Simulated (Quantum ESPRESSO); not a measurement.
# GaP (F-43m): zone-centre phonons, part 2 of 2

Which modes does GaP (F-43m) have at the zone centre?

Quantum ESPRESSO 7.5; DFT LDA, scalar-relativistic, plane waves, PseudoDojo norm-conserving pseudopotentials.

So far, gap on the k-mesh (eV): step 2 (a probe with smearing) 1.50; step 3 (relaxing the cell and atoms) 1.44. The relaxed cell has a = 5.387 Å (conventional setting).

## Step 5: Zone-centre response

At q = 0 one unit cell holds all displacements; symmetry groups them into irreducible representations that are solved one by one. The response to a field gives ε∞ and the Born charges, which polar modes need.

Input file ph.in:

```
phonons
&INPUTPH
  prefix = 'x'
  outdir = './tmp'
  fildyn = 'g.dyn'
  tr2_ph = 1.0d-18
  epsil  = .true.
/
0.000000000000 0.000000000000 0.000000000000
```

Run with:

```sh
> OMP_NUM_THREADS=1 mpirun -n 4 ph.x -nk 4 -in ph.in > ph.out
```

The log of the run:

```text
[banners, grids, parts of the stress and lines that vanish by symmetry left out]
[banner, memory and clock lines left out]
Program PHONON v.7.5

     ./tmp/x.save/

     IMPORTANT: XC functional enforced from input :
     Exchange-correlation= PW
                           (   1   4   0   0   0   0   0)
     Any further DFT definition will be discarded
     Please, verify this is what you really want

     G-vector sticks info

     Reading collected, re-writing distributed wavefunctions in ./tmp/

     Number and degeneracy of irreps per q-point
       N         xq(1)         xq(2)         xq(3)   N irreps
       1   0.000000000   0.000000000   0.000000000       2
        3   3

     Calculation of q =    0.0000000   0.0000000   0.0000000

     phonons

     bravais-lattice index     =            2
     lattice parameter (alat)  =      10.1806  a.u.
     unit-cell volume          =     263.7881 (a.u.)^3
     number of atoms/cell      =            2
     number of atomic types    =            2
     kinetic-energy cut-off    =      88.0000  Ry
     charge density cut-off    =     352.0000  Ry
     convergence threshold     =      1.0E-18
     beta                      =       0.7000
     number of iterations used =            4
     Exchange-correlation= PW
                           (   1   4   0   0   0   0   0)

     celldm(1)=   10.18056  celldm(2)=    0.00000  celldm(3)=    0.00000
     celldm(4)=    0.00000  celldm(5)=    0.00000  celldm(6)=    0.00000

     crystal axes: (cart. coord. in units of alat)
               a(1) = ( -0.5000  0.0000  0.5000 )
               a(2) = (  0.0000  0.5000  0.5000 )
               a(3) = ( -0.5000  0.5000  0.0000 )

     reciprocal axes: (cart. coord. in units 2 pi/alat)
               b(1) = ( -1.0000 -1.0000  1.0000 )
               b(2) = (  1.0000  1.0000  1.0000 )
               b(3) = ( -1.0000  1.0000 -1.0000 )

     Atoms inside the unit cell:

     Cartesian axes

     site n.  atom      mass           positions (alat units)
        1  Ga     69.7230   tau(    1) = (    0.00000    0.00000    0.00000  )
        2  P      30.9738   tau(    2) = (   -0.25000    0.25000    0.25000  )

     Computing dynamical matrix for
                    q = (   0.0000000   0.0000000   0.0000000 )

     25 Sym.Ops. (with q -> -q+G )

     G cutoff =  924.1157  (  29603 G-vectors)     FFT grid: ( 45, 45, 45)
     number of k points=    29
                       cart. coord. in units 2pi/alat
        k(    1) = (   0.0000000   0.0000000   0.0000000), wk =   0.0039062
        k(    2) = (  -0.1250000   0.1250000  -0.1250000), wk =   0.0312500
        k(    3) = (  -0.2500000   0.2500000  -0.2500000), wk =   0.0312500
        [... further k-points left out ...]

     PseudoPot. # 1 for Ga read from file:
     ./pseudo/Ga.upf
     Pseudo is Norm-conserving + core correction, Zval = 13.0
     Using radial grid of 1858 points,  6 beta functions with:
                l(1) =   0
                l(2) =   0
                l(3) =   1
                l(4) =   1
                l(5) =   2
                l(6) =   2

     PseudoPot. # 2 for P  read from file:
     ./pseudo/P.upf
     Pseudo is Norm-conserving + core correction, Zval =  5.0
     Using radial grid of 1298 points,  6 beta functions with:
                l(1) =   0
                l(2) =   0
                l(3) =   1
                l(4) =   1
                l(5) =   2
                l(6) =   2

     Mode symmetry, T_d (-43m)  point group:

     Electric field:
     Dielectric constant
     Born effective charges as d Force / d E

     Atomic displacements:
     There are    2 irreducible representations

     Representation     1      3 modes -  To be done

     Representation     2      3 modes -  To be done

     Alpha used in Ewald sum =   2.8000

     Electric Fields Calculation

      iter #   1   av.it.:   8.6
      thresh= 1.000E-02 alpha_mix =  0.700 |ddv_scf|^2 =  8.080E-08

      iter #   2   av.it.:  16.6
      thresh= 2.843E-05 alpha_mix =  0.700 |ddv_scf|^2 =  5.938E-09

      iter #   3   av.it.:  16.4
      thresh= 7.706E-06 alpha_mix =  0.700 |ddv_scf|^2 =  5.089E-11

      iter #   4   av.it.:  17.4
      thresh= 7.134E-07 alpha_mix =  0.700 |ddv_scf|^2 =  4.524E-12

      iter #   5   av.it.:  17.1
      thresh= 2.127E-07 alpha_mix =  0.700 |ddv_scf|^2 =  1.497E-13

      iter #   6   av.it.:  15.8
      thresh= 3.869E-08 alpha_mix =  0.700 |ddv_scf|^2 =  2.797E-15

      iter #   7   av.it.:  16.7
      thresh= 5.289E-09 alpha_mix =  0.700 |ddv_scf|^2 =  7.612E-17

      iter #   8   av.it.:  17.4
      thresh= 8.725E-10 alpha_mix =  0.700 |ddv_scf|^2 =  9.066E-20

     End of electric fields calculation

          Dielectric constant in cartesian axis

          (      11.587027039      -0.000000000       0.000000000 )
          (      -0.000000000      11.587027039       0.000000000 )
          (      -0.000000000       0.000000000      11.587027039 )

          Effective charges (d Force / dE) in cartesian axis without acoustic sum rule applied (asr)

           atom    1  Ga    Mean Z*:        2.04118
      Ex  (        2.04118       -0.00000        0.00000 )
      Ey  (        0.00000        2.04118        0.00000 )
      Ez  (       -0.00000       -0.00000        2.04118 )
           atom    2  P     Mean Z*:       -2.16044
      Ex  (       -2.16044       -0.00000        0.00000 )
      Ey  (       -0.00000       -2.16044        0.00000 )
      Ez  (        0.00000        0.00000       -2.16044 )

          Effective charges Sum: Mean:       -0.11926
             -0.11926       -0.00000        0.00000
             -0.00000       -0.11926        0.00000
              0.00000        0.00000       -0.11926

          Effective charges (d Force / dE) in cartesian axis with asr applied:
           atom    1  Ga    Mean Z*:        2.10081
      E*x (        2.10081       -0.00000       -0.00000 )
      E*y (        0.00000        2.10081       -0.00000 )
      E*z (       -0.00000       -0.00000        2.10081 )
           atom    2  P     Mean Z*:       -2.10081
      E*x (       -2.10081        0.00000        0.00000 )
      E*y (       -0.00000       -2.10081        0.00000 )
      E*z (        0.00000        0.00000       -2.10081 )

     Representation #   1 modes #   1   2   3

     Self-consistent Calculation

      iter #   1   av.it.:   7.8
      thresh= 1.000E-02 alpha_mix =  0.700 |ddv_scf|^2 =  4.598E-08

      iter #   2   av.it.:  16.7
      thresh= 2.144E-05 alpha_mix =  0.700 |ddv_scf|^2 =  3.744E-09

      iter #   3   av.it.:  16.7
      thresh= 6.119E-06 alpha_mix =  0.700 |ddv_scf|^2 =  6.051E-11

      iter #   4   av.it.:  17.3
      thresh= 7.779E-07 alpha_mix =  0.700 |ddv_scf|^2 =  6.737E-12

      iter #   5   av.it.:  17.2
      thresh= 2.596E-07 alpha_mix =  0.700 |ddv_scf|^2 =  2.457E-14

      iter #   6   av.it.:  16.8
      thresh= 1.567E-08 alpha_mix =  0.700 |ddv_scf|^2 =  1.746E-16

[...]
End of self-consistent calculation

     Convergence has been achieved

     Representation #   2 modes #   4   5   6

     Self-consistent Calculation

[...]
iter #   3   av.it.:  17.6
      thresh= 8.680E-05 alpha_mix =  0.700 |ddv_scf|^2 =  6.709E-10

      iter #   4   av.it.:  17.6
      thresh= 2.590E-06 alpha_mix =  0.700 |ddv_scf|^2 =  1.539E-11

      iter #   5   av.it.:  17.2
      thresh= 3.923E-07 alpha_mix =  0.700 |ddv_scf|^2 =  1.993E-13

      iter #   6   av.it.:  17.1
      thresh= 4.465E-08 alpha_mix =  0.700 |ddv_scf|^2 =  5.090E-15

      iter #   7   av.it.:  16.6
      thresh= 7.134E-09 alpha_mix =  0.700 |ddv_scf|^2 =  1.674E-16

      iter #   8   av.it.:  17.3
      thresh= 1.294E-09 alpha_mix =  0.700 |ddv_scf|^2 =  2.774E-18

      iter #   9   av.it.:  16.9
      thresh= 1.666E-10 alpha_mix =  0.700 |ddv_scf|^2 =  5.280E-20

     End of self-consistent calculation

     Convergence has been achieved

     Number of q in the star =    1
     List of q in the star:
          1   0.000000000   0.000000000   0.000000000

          Dielectric constant in cartesian axis

          (      11.587027039      -0.000000000       0.000000000 )
          (      -0.000000000      11.587027039       0.000000000 )
          (      -0.000000000       0.000000000      11.587027039 )

          Effective charges (d Force / dE) in cartesian axis without acoustic sum rule applied (asr)

           atom    1  Ga    Mean Z*:        2.04118
      Ex  (        2.04118       -0.00000        0.00000 )
      Ey  (        0.00000        2.04118        0.00000 )
      Ez  (       -0.00000       -0.00000        2.04118 )
           atom    2  P     Mean Z*:       -2.16044
      Ex  (       -2.16044       -0.00000        0.00000 )
      Ey  (       -0.00000       -2.16044        0.00000 )
      Ez  (        0.00000        0.00000       -2.16044 )

          Effective charges Sum: Mean:       -0.11926
             -0.11926       -0.00000        0.00000
             -0.00000       -0.11926        0.00000
              0.00000        0.00000       -0.11926

          Effective charges (d Force / dE) in cartesian axis with asr applied:
           atom    1  Ga    Mean Z*:        2.10081
      E*x (        2.10081       -0.00000       -0.00000 )
      E*y (        0.00000        2.10081       -0.00000 )
      E*z (       -0.00000       -0.00000        2.10081 )
           atom    2  P     Mean Z*:       -2.10081
      E*x (       -2.10081        0.00000        0.00000 )
      E*y (       -0.00000       -2.10081        0.00000 )
      E*z (        0.00000        0.00000       -2.10081 )

     Diagonalizing the dynamical matrix

     q = (    0.000000000   0.000000000   0.000000000 )

 **************************************************************************
     freq (    1) =       0.094257 [THz] =       3.144084 [cm-1]
     freq (    2) =       0.094257 [THz] =       3.144084 [cm-1]
     freq (    3) =       0.094257 [THz] =       3.144084 [cm-1]
     freq (    4) =      10.950761 [THz] =     365.278079 [cm-1]
     freq (    5) =      10.950761 [THz] =     365.278079 [cm-1]
     freq (    6) =      10.950761 [THz] =     365.278079 [cm-1]
 **************************************************************************

     Mode symmetry, T_d (-43m)  point group:

     freq (   1-   3) =          3.1  [cm-1]   --> T_2  G_15 P_4   I+R
     freq (   4-   6) =        365.3  [cm-1]   --> T_2  G_15 P_4   I+R
```

Run time: 3.5 min. Hardware: 4 MPI ranks of Arm Neoverse V1, shared host; 14 min of CPU time.

Numbers from this step:

- miss of the charge sum rule: 0.1193 e
- largest acoustic frequency at the zone centre before the sum rule: 3.14 cm⁻¹
- highest optical zone-centre mode (no LO-TO term): 365.3 cm⁻¹
- lowest optical zone-centre mode: 365.3 cm⁻¹
- mean high-frequency dielectric constant: 11.59
- largest Born charge in size (third of the trace): 2.160 e

Born charge (rows field, columns displacement), before the sum rule (e), principal values of the symmetric part by kind of site:

| atom | atoms with these values | low | middle | high | mean |
| --- | --- | --- | --- | --- | --- |
| Ga1 | 1 | 2.04 | 2.04 | 2.04 | 2.04 |
| P2 | 1 | -2.16 | -2.16 | -2.16 | -2.16 |

In full for P2:

```
-2.16  0.00  0.00
 0.00 -2.16  0.00
 0.00  0.00 -2.16
```

High-frequency dielectric tensor:

```
11.59  0.00  0.00
 0.00 11.59  0.00
 0.00  0.00 11.59
```

The acoustic modes at Γ come out as far as 3.1 cm⁻¹ from zero, where they should vanish, a small numerical error; the Born charges miss their sum rule by 0.12 e, too much: mesh or cutoff is short for the field response.

## Step 6: Modes with the sum rule

A rigid shift of the crystal must cost nothing, but grids and finite bases break this; the acoustic sum rule is imposed before the matrix is diagonalised again. With Born charges the intensities follow, and the static dielectric tensor.

Input file dynmat.in:

```
&INPUT
  fildyn = 'g.dyn'
  asr    = 'simple'
  fileig = 'dynmat.eig'
  lperm  = .true.
/
```

Run with:

```sh
> dynmat.x -in dynmat.in > dynmat.out
```

The log of the run:

```text
[banner, memory and clock lines left out]
Program DYNMAT v.7.5

     Reading Dynamical Matrix from file g.dyn
     ...Force constants read
     ...epsilon and Z* read
     A direction for q was not specified:TO-LO splitting will be absent

     Polarizability (A^3 units)
     multiply by 0.220799 for Clausius-Mossotti correction
        32.932348   -0.000000   -0.000000
        -0.000000   32.932348    0.000000
         0.000000    0.000000   32.932348

     IR activities are in (D/A)^2/amu units

# mode   [cm-1]    [THz]      IR
    1     -0.00   -0.0000    0.0000
    2      0.00    0.0000    0.0000
    3      0.00    0.0000    0.0000
    4    365.27   10.9506    4.7478
    5    365.27   10.9506    4.7478
    6    365.27   10.9506    4.7478

Electronic dielectric permittivity tensor (relative, adimensional)
        11.587027   -0.000000   -0.000000
        -0.000000   11.587027    0.000000
         0.000000    0.000000   11.587027

 ... with zone-center polar mode contributions
        13.528583   -0.000000   -0.000000
        -0.000000   13.528583    0.000000
        -0.000000    0.000000   13.528583
```

Wall time 0.45 s (1 thread).

This step gave:

| Quantity | Value |
| --- | --- |
| mean static dielectric constant | 13.53 |

Unit eigenvectors of the mass-weighted matrix after the sum rule; no LO-TO term. Modes at Γ, with each element's share of the kinetic energy:

| mode | frequency (cm⁻¹) | symmetry | Ga % | P % |
| --- | --- | --- | --- | --- |
| 1 | 0.0 | acoustic | 69 | 31 |
| 2 | 0.0 | acoustic | 69 | 31 |
| 3 | 0.0 | acoustic | 69 | 31 |
| 4 | 365.3 | T2 | 31 | 69 |
| 5 | 365.3 | T2 | 31 | 69 |
| 6 | 365.3 | T2 | 31 | 69 |

Displacements in mode 6 (365.3 cm⁻¹), the largest set to 1:
```
Ga1  0.00  0.00 -0.44
P2   0.00  0.00  1.00
```

Degenerate modes summed, no LO-TO term. Infrared lines, with heights relative to the strongest:

| position (cm⁻¹) | lines merged | label | IR intensity, relative |
| --- | --- | --- | --- |
| 365 | 3 | T2 | 100 |

Static dielectric tensor (ions relaxed, fixed cell):

```
13.53  0.00  0.00
 0.00 13.53  0.00
 0.00  0.00 13.53
```

The rule moves no optical mode by more than 0.1 cm⁻¹.

## Step 7: Modes along a direction of q (1 0 0)

A longitudinal polar mode sets up a macroscopic field that stiffens it; the term hangs on the direction from which q goes to zero.

Input file dynmat.in:

```
&INPUT
  fildyn = 'g.dyn'
  asr    = 'simple'
  fileig = 'dynmat.eig'
  q(1)   = 1.0
  q(2)   = 0.0
  q(3)   = 0.0
/
```

Run with:

```sh
> dynmat.x -in dynmat.in > dynmat.out
```

The log of the run:

```text
[banner, memory and clock lines left out]
Program DYNMAT v.7.5

     Reading Dynamical Matrix from file g.dyn
     ...Force constants read
     ...epsilon and Z* read

     Polarizability (A^3 units)
     multiply by 0.220799 for Clausius-Mossotti correction
        32.932348   -0.000000   -0.000000
        -0.000000   32.932348    0.000000
         0.000000    0.000000   32.932348

     IR activities are in (D/A)^2/amu units

# mode   [cm-1]    [THz]      IR
    1     -0.00   -0.0000    0.0000
    2      0.00    0.0000    0.0000
    3      0.00    0.0000    0.0000
    4    365.27   10.9506    4.7478
    5    365.27   10.9506    4.7478
    6    394.69   11.8325    4.7478
```

Elapsed: 0.44 s, on 1 thread.

Numbers from this step:

| Quantity | Value |
| --- | --- |
| highest mode moved by the LO-TO term | 394.7 cm⁻¹ |

Zone-centre frequencies as printed; negative means imaginary. Modes:

| mode | frequency (cm⁻¹) |
| --- | --- |
| 1 | 0 |
| 2 | 0 |
| 3 | 0 |
| 4 | 365.3 |
| 5 | 365.3 |
| 6 | 394.7 |

The field moves one mode, from 365 to 395 cm⁻¹; the others stay.

## Step 8: Summary of results

```
space group after relaxation                                                            : F-43m
volume per atom                                                                         : 19.5 Å³
gap on the k-mesh                                                                       : 1.44 eV
highest optical zone-centre mode (no LO-TO term)                                        : 365.3 cm⁻¹
highest mode moved by the LO-TO term (probably not converged in the k mesh)             : 394.7 cm⁻¹
mean high-frequency dielectric constant (probably not converged in the k mesh)          : 11.6
largest Born charge in size (third of the trace) (probably not converged in the k mesh) : 2.16 e
mean static dielectric constant (probably not converged in the k mesh)                  : 13.5
imaginary optical modes at the zone centre (no q mesh in this session)                  : none
```

What this shows: At the LDA level the optical modes of GaP (F-43m) at the zone centre (no LO-TO term) lie at 365 cm⁻¹. Along the directions run, the highest mode that the macroscopic field moves lies at 395 cm⁻¹. Lattice motion raises the mean dielectric constant from 11.59 to 13.53. The Born charges miss their sum rule by 0.12 e, a sign that the k mesh or the cutoff is short for the field response. ε∞, the Born charges and what follows from them are probably not converged in the k mesh. The Lyddane-Sachs-Teller relation holds: (ωLO/ωTO)² is 1.17 and ε₀/ε∞ is 1.17. These are harmonic frequencies at zero temperature: anharmonic shifts and linewidths and thermal expansion are left out.

Calculation against experiment:

| quantity | measured | LDA PseudoDojo norm-conserving, Quantum ESPRESSO |
| --- | --- | --- |
| Raman mode, TO at Gamma (cm⁻¹) | 367.3 | 365 (-0.5 %) |
| infrared mode, TO at Gamma (cm⁻¹) | 366.3 | 365 (-0.3 %) |

Measured values from arxiv:2105.06662 (2021).

How well it matches: The Raman mode is off by -0.5 %: good agreement. The infrared mode is off by -0.3 %: good agreement. The grades are ours: good and fair within 3 and 7 % for the Raman mode and 3 and 7 % for the infrared mode. For Raman mode and infrared mode the calculation has a static lattice, without zero-point motion or thermal expansion (measured at up to 300 K). Limits of convergence are named above.

[Host names and launcher messages were left out of these logs when they were recorded.]

[Logs are printed without paths, hosts, clocks, repeated set-up lines and the standing remarks that a program may print on its own settings, such as how far it seeks lower states.]

[Hosts, paths, dates, database ids (printed as entryN), source tags and the programs' standing remarks are cut or masked in the printed files.]
